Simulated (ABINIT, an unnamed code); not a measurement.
## CsI (Pm-3m): a worked LO-TO splitting

How high does the longitudinal optical mode of CsI (Pm-3m) lie, given the transverse one, the Born charge and ε∞?

Calculated with ABINIT 10.8.3; DFT LDA, scalar-relativistic, plane waves, PseudoDojo norm-conserving pseudopotentials.

### 1. The relaxed structure

The structure is cubic, space group Pm-3m (No. 221). Conventional cell: a = 4.401 Å, b = 4.401 Å, c = 4.401 Å, α = 90.00°, β = 90.00°, γ = 90.00°. Nearest to Cs lie 8 I at 3.81 Å. Nearest to I lie 8 Cs at 3.81 Å. Farther neighbours and most contacts between anions are not listed.

This is the cell after its relaxation at this level of theory, not the database cell from which that began.

### 2. What the response run gave

A linear-response run on the relaxed cell, with the response to an electric field; only its zone-centre results are used. Cutoff 31 Ha, k mesh 6×6×6 with shifts.

Numbers of over 12 decimals in the logs are rounded to 6 here.

The log of the run:

```text
[banners, grids, parts of the stress and lines that vanish by symmetry left out]
- input  file    -> dfpt_gamma.abi
- output file    -> dfpt_gamma.abo
- root for input  files -> dfpt_gammai
[...]
DATASET    1 : space group Pm -3 m (#221); Bravais cP (primitive cubic)
[...]
nfft =       91125          nkpt =         108
[...]
DATASET    2 : space group Pm -3 m (#221); Bravais cP (primitive cubic)
[...]
nfft =       91125          nkpt =         108
[...]
DATASET    3 : space group Pm -3 m (#221); Bravais cP (primitive cubic)
[...]
mpw =        4749          nfft =       91125          nkpt =         108
[...]
== DATASET  1 ==================================================================
[...]
cutoff_energies: {ecut:  31.0, pawecutdg:  -1.0, }
[...]
- 53.00000   7.00000  180309                  znucl, zion, pspdat
[...]
Perturbation : derivative vs k along direction   1
[...]
-ETOT  1  -10.573662344067     -1.057E+01 2.096E-02 0.000E+00
 ETOT  2  -10.580445430452     -6.783E-03 3.846E-04 0.000E+00
 ETOT  3  -10.580813493495     -3.681E-04 3.432E-05 0.000E+00
 ETOT  4  -10.580844021045     -3.053E-05 3.660E-06 0.000E+00
 ETOT  5  -10.580846917341     -2.896E-06 3.322E-07 0.000E+00
[...]
At SCF step   20   max residual=  9.99E-21 < tolwfr=  1.00E-20 =>converged.
[...]
Perturbation : derivative vs k along direction   2
[...]
-ETOT  1  -10.573690938363     -1.057E+01 1.570E-02 0.000E+00
[...]
At SCF step   20   max residual=  9.99E-21 < tolwfr=  1.00E-20 =>converged.
[...]
Perturbation : derivative vs k along direction   3
[...]
-ETOT  1  -10.573662342336     -1.057E+01 2.096E-02 0.000E+00
[...]
At SCF step   20   max residual=  9.99E-21 < tolwfr=  1.00E-20 =>converged.
[...]
1        1       1.4349151093   -0.0000000000
     1        2       0.0000000000    0.0000000000
     1        3       0.0000000000    0.0000000000
     2        1       0.0000000000    0.0000000000
     2        2       1.4349151092   -0.0000000000
     2        3       0.0000000000    0.0000000000
     3        1       0.0000000000    0.0000000000
     3        2       0.0000000000    0.0000000000
     3        3       1.4349151092   -0.0000000000
[...]
== DATASET  2 ==================================================================
[...]
cutoff_energies: {ecut:  31.0, pawecutdg:  -1.0, }
[...]
Perturbation : displacement of atom   1   along direction   1
[...]
1    4   1    4         3.7030588504        -0.0000000000
   1    4   2    4        -0.0000000000        -0.0000000000
   1    4   3    4        -0.0000000000        -0.0000000000
   2    4   1    4        -0.0000000000        -0.0000000000
   2    4   2    4         3.7030588504        -0.0000000000
   2    4   3    4        -0.0000000000        -0.0000000000
   3    4   1    4        -0.0000000000        -0.0000000000
   3    4   2    4        -0.0000000000        -0.0000000000
   3    4   3    4         3.7030588504        -0.0000000000
  Effective charges, in cartesian coordinates,
[...]
1    1   1    4         1.3170173069         0.0000000000
   2    1   1    4         0.0000000000         0.0000000000
   3    1   1    4         0.0000000000         0.0000000000
   1    2   1    4        -1.3122854981         0.0000000000
   2    2   1    4         0.0000000000         0.0000000000
[...]
Effective charges, in cartesian coordinates,
[...]
2    4   1    2         0.0000000000         0.0000000000
   3    4   1    2         0.0000000000         0.0000000000
   1    4   2    2         0.0000000000         0.0000000000
   2    4   2    2        -1.3122855638         0.0000000000
   3    4   2    2         0.0000000000         0.0000000000
   1    4   3    2         0.0000000000         0.0000000000
   2    4   3    2         0.0000000000         0.0000000000
   3    4   3    2        -1.3122855638         0.0000000000
  Phonon wavevector (reduced coordinates) :  0.00000  0.00000  0.00000
 Phonon energies in Hartree :
[...]
Phonon frequencies in cm-1    :
- -8.526905E-02 -8.526854E-02 -8.526699E-02  6.842869E+01  6.842869E+01
-  6.842869E+01
  Phonon at Gamma, with non-analyticity in the
[...]
Phonon energies in Hartree :
[...]
Phonon frequencies in cm-1    :
- -8.526905E-02 -8.526854E-02 -1.268435E-02  6.842869E+01  6.842869E+01
-  9.398653E+01
  Phonon at Gamma, with non-analyticity in the
[...]
Phonon energies in Hartree :
[...]
Phonon frequencies in cm-1    :
- -8.526905E-02 -8.526699E-02 -1.269477E-02  6.842869E+01  6.842869E+01
-  9.398653E+01
  Phonon at Gamma, with non-analyticity in the
[...]
Phonon energies in Hartree :
[...]
Phonon frequencies in cm-1    :
- -8.526854E-02 -8.526699E-02 -1.269821E-02  6.842869E+01  6.842869E+01
-  9.398653E+01
[...]
== DATASET  3 ==================================================================
[...]
cutoff_energies: {ecut:  31.0, pawecutdg:  -1.0, }
[...]
1          1       -0.000000000       -0.000000000       -0.000000000
[...]
1          2       -0.000000000       -0.000000000       -0.000000000
[...]
1          3       -0.000000000       -0.000000000       -0.000000000
[...]
2          1       -0.000000000       -0.000000000       -0.000000000
[...]
2          2       -0.000000000       -0.000000000       -0.000000000
[...]
2          3       -0.000000000       -0.000000000       -0.000000000
[...]
strten2     0.0000000000E+00  0.0000000000E+00  0.0000000000E+00
           strten3     0.0000000000E+00  0.0000000000E+00  0.0000000000E+00
================================================================================
```

| quantity | value |
| --- | --- |
| cell volume Ω (Å³) | 85.218 |
| mass of Cs (u) | 132.905 |
| mass of I (u) | 126.904 |
| Born charge of Cs, raw (e) | 1.317 |
| Born charge of I, raw (e) | -1.312 |
| ε∞ | 3.703 |
| ω(TO) after the sum rule (cm⁻¹) | 68.4 |

### 3. The calculation

The charges must sum to zero over the cell; taking off their mean, 0.002 e, leaves Z* = 1.315 e on Cs. In the polar mode Cs moves against I, so the reduced mass is μ = 132.91 × 126.90 / 259.81 = 64.918 u.

A longitudinal wave builds up a field that adds to the restoring force: ω(LO)² = ω(TO)² + 4π Z*² / (μ Ω ε∞), in Hartree atomic units. With μ = 118338 electron masses and Ω = 575.08 bohr³ the second term is 8.6181e-08 Ha², or 4151 cm⁻² (1 Ha = 219474.6 cm⁻¹).

So ω(LO) = √(4683 + 4151) = 94.0 cm⁻¹, and by the Lyddane-Sachs-Teller relation ε₀ = ε∞ (ω(LO)/ω(TO))² = 6.99.

### 4. Check against the program

The analysis program adds the same non-analytic term to the full matrix.

The log of the run:

```text
[banners, grids, parts of the stress and lines that vanish by symmetry left out]
-outvars_anaddb: echo values of input variables ----------------------

 Flags :
[...]
Dielectric Tensor and Effective Charges
[...]
Effective charge tensors after
[...]
1          1       -0.000000000       -0.000000000       -0.000000000
[...]
1          2       -0.000000000       -0.000000000       -0.000000000
[...]
1          3       -0.000000000       -0.000000000       -0.000000000
[...]
2          1       -0.000000000       -0.000000000       -0.000000000
[...]
2          2       -0.000000000       -0.000000000       -0.000000000
[...]
2          3       -0.000000000       -0.000000000       -0.000000000
[...]
Phonon wavevector (reduced coordinates) :  0.00000  0.00000  0.00000
 Phonon energies in Hartree :
[...]
Phonon energies in meV     :
-  0.000000E+00  0.000000E+00  0.000000E+00  8.484083E+00  8.484083E+00
-  8.484083E+00
 Phonon frequencies in cm-1    :
-  0.000000E+00  0.000000E+00  0.000000E+00  6.842875E+01  6.842875E+01
-  6.842875E+01
 Phonon frequencies in Thz     :
-  0.000000E+00  0.000000E+00  0.000000E+00  2.051442E+00  2.051442E+00
-  2.051442E+00
 Phonon energies in Kelvin  :
-  0.000000E+00  0.000000E+00  0.000000E+00  9.845370E+01  9.845370E+01
-  9.845370E+01
[...]
-  1  0.00000000E+00  0.00000000E+00 -1.45308947E-03
-     0.00000000E+00  0.00000000E+00  0.00000000E+00
-  2  0.00000000E+00  0.00000000E+00 -1.45308773E-03
-     0.00000000E+00  0.00000000E+00  0.00000000E+00
[...]
-  1  0.00000000E+00 -1.45308947E-03  0.00000000E+00
-     0.00000000E+00  0.00000000E+00  0.00000000E+00
-  2  0.00000000E+00 -1.45308773E-03  0.00000000E+00
-     0.00000000E+00  0.00000000E+00  0.00000000E+00
[...]
-  1  1.45308947E-03  0.00000000E+00  0.00000000E+00
-     0.00000000E+00  0.00000000E+00  0.00000000E+00
-  2  1.45308773E-03  0.00000000E+00  0.00000000E+00
-     0.00000000E+00  0.00000000E+00  0.00000000E+00
[...]
-  1  0.00000000E+00  0.00000000E+00  1.41990384E-03
-     0.00000000E+00  0.00000000E+00  0.00000000E+00
-  2  0.00000000E+00  0.00000000E+00 -1.48704892E-03
-     0.00000000E+00  0.00000000E+00  0.00000000E+00
[...]
-  1  0.00000000E+00  1.41990384E-03  0.00000000E+00
-     0.00000000E+00  0.00000000E+00  0.00000000E+00
-  2  0.00000000E+00 -1.48704892E-03  0.00000000E+00
-     0.00000000E+00  0.00000000E+00  0.00000000E+00
[...]
-  1  1.41990384E-03  0.00000000E+00  0.00000000E+00
-     0.00000000E+00  0.00000000E+00  0.00000000E+00
-  2 -1.48704892E-03  0.00000000E+00  0.00000000E+00
[...]
-  1.165307E+01
 Phonon frequencies in cm-1    :
-  0.000000E+00  0.000000E+00  0.000000E+00  6.842875E+01  6.842875E+01
-  9.398837E+01
 Phonon frequencies in Thz     :
-  0.000000E+00  0.000000E+00  0.000000E+00  2.051442E+00  2.051442E+00
-  2.817700E+00
 Phonon energies in Kelvin  :
-  0.000000E+00  0.000000E+00  0.000000E+00  9.845370E+01  9.845370E+01
-  1.352283E+02
[...]
-  1  0.00000000E+00  0.00000000E+00 -1.45308947E-03
[...]
-  2  0.00000000E+00  0.00000000E+00 -1.45308773E-03
[...]
Phonon at Gamma, with non-analyticity in the
[...]
Phonon energies in Hartree :
[...]
Phonon energies in meV     :
-  0.000000E+00  0.000000E+00  0.000000E+00  8.484083E+00  8.484083E+00
-  1.165307E+01
 Phonon frequencies in cm-1    :
-  0.000000E+00  0.000000E+00  0.000000E+00  6.842875E+01  6.842875E+01
-  9.398837E+01
 Phonon frequencies in Thz     :
-  0.000000E+00  0.000000E+00  0.000000E+00  2.051442E+00  2.051442E+00
-  2.817700E+00
 Phonon energies in Kelvin  :
-  0.000000E+00  0.000000E+00  0.000000E+00  9.845370E+01  9.845370E+01
-  1.352283E+02
[...]
Phonon at Gamma, with non-analyticity in the
[...]
Phonon energies in Hartree :
[...]
Phonon energies in meV     :
-  0.000000E+00  0.000000E+00  0.000000E+00  8.484083E+00  8.484083E+00
-  1.165307E+01
 Phonon frequencies in cm-1    :
-  0.000000E+00  0.000000E+00  0.000000E+00  6.842875E+01  6.842875E+01
-  9.398837E+01
 Phonon frequencies in Thz     :
-  0.000000E+00  0.000000E+00  0.000000E+00  2.051442E+00  2.051442E+00
-  2.817700E+00
 Phonon energies in Kelvin  :
-  0.000000E+00  0.000000E+00  0.000000E+00  9.845370E+01  9.845370E+01
-  1.352283E+02
[...]
-  1  1.43572758E-06 -1.45308229E-03 -4.29070650E-06
[...]
-  2  1.43545391E-06 -1.45308083E-03 -4.29097333E-06
[...]
-  1  1.45308823E-03  1.43229179E-06  1.07541721E-06
[...]
-  2  1.45308677E-03  1.43256197E-06  1.07568781E-06
[...]
-  1  1.45380371E-04  9.23408137E-04 -1.06878851E-03
[...]
-  2 -1.52255187E-04 -9.67074697E-04  1.11932988E-03
[...]
-  1  1.15019527E-03 -7.01000729E-04 -4.49194540E-04
[...]
-  2 -1.20458625E-03  7.34149983E-04  4.70436264E-04
[...]
-         0.000000000       0.000000000       0.000000000
-         0.000000000       0.000000000       0.000000000
[...]
-         0.000000000       0.000000000       0.000000000
-         0.000000000       0.000000000       0.000000000
-         0.000000000       0.000000000       0.000000000
[...]
-         0.000000000       0.000000000       0.000000000
-         0.000000000       0.000000000       0.000000000
-         0.000000000       0.000000000       0.000000000
[...]
Direction                     Dielectric constant
[...]
0.00000   0.00000   1.00000      6.98604997
   1.00000   1.00000   1.00000      6.98604997
-
```

| quantity | by hand | program |
| --- | --- | --- |
| ω(LO) (cm⁻¹) | 94.0 | 94.0 |
| ε₀ | 6.99 | 6.99 |

### 5. Summary of results

| Quantity | Value |
| --- | --- |
| TO mode | 68.43 cm⁻¹ |
| LO mode | 93.99 cm⁻¹ |
| static dielectric constant | 6.986 |

The LO mode of CsI (Pm-3m) lies at 94 cm⁻¹, 26 cm⁻¹ above the TO mode; the formula meets the program within 0.1 cm⁻¹, as it must for a cubic crystal with one polar mode. ω(LO)² − ω(TO)² goes with Z*²/ε∞: an error of 5 % in ε∞ would move the LO mode by 1.1 cm⁻¹, and semilocal functionals tend to overestimate ε∞. These are harmonic values at zero temperature, at the volume of this functional, for the structure held cubic; stability elsewhere in the zone is no part of this calculation.

Wall times in the study that this comes from, which may hold more runs than are used here (ABINIT, LDA, CsI, 2 atoms, k-mesh 6×6×6, cutoff 31 Ha), on shared hosts:

| run | hardware | wall time |
| --- | --- | --- |
| single point | 4 MPI ranks of Intel Xeon at 2.70GHz | 11 s |
| zone-centre linear response | 4 MPI ranks of Intel Xeon at 2.70GHz | 8.1 min |
| zone-centre analysis | 1 thread of Intel Xeon at 2.70GHz | 1.2 s |

Each time is that of one step. Some steps read the files of earlier runs, which need not all be listed here.

[Host names and launcher messages were left out of these logs when they were recorded.]

[Logs are printed without paths, hosts, clocks, repeated set-up lines and the standing remarks that a program may print on its own settings, such as how far it seeks lower states.]

[Hosts, paths, dates, database ids (printed as entryN), source tags and the programs' standing remarks are cut or masked in the printed files.]
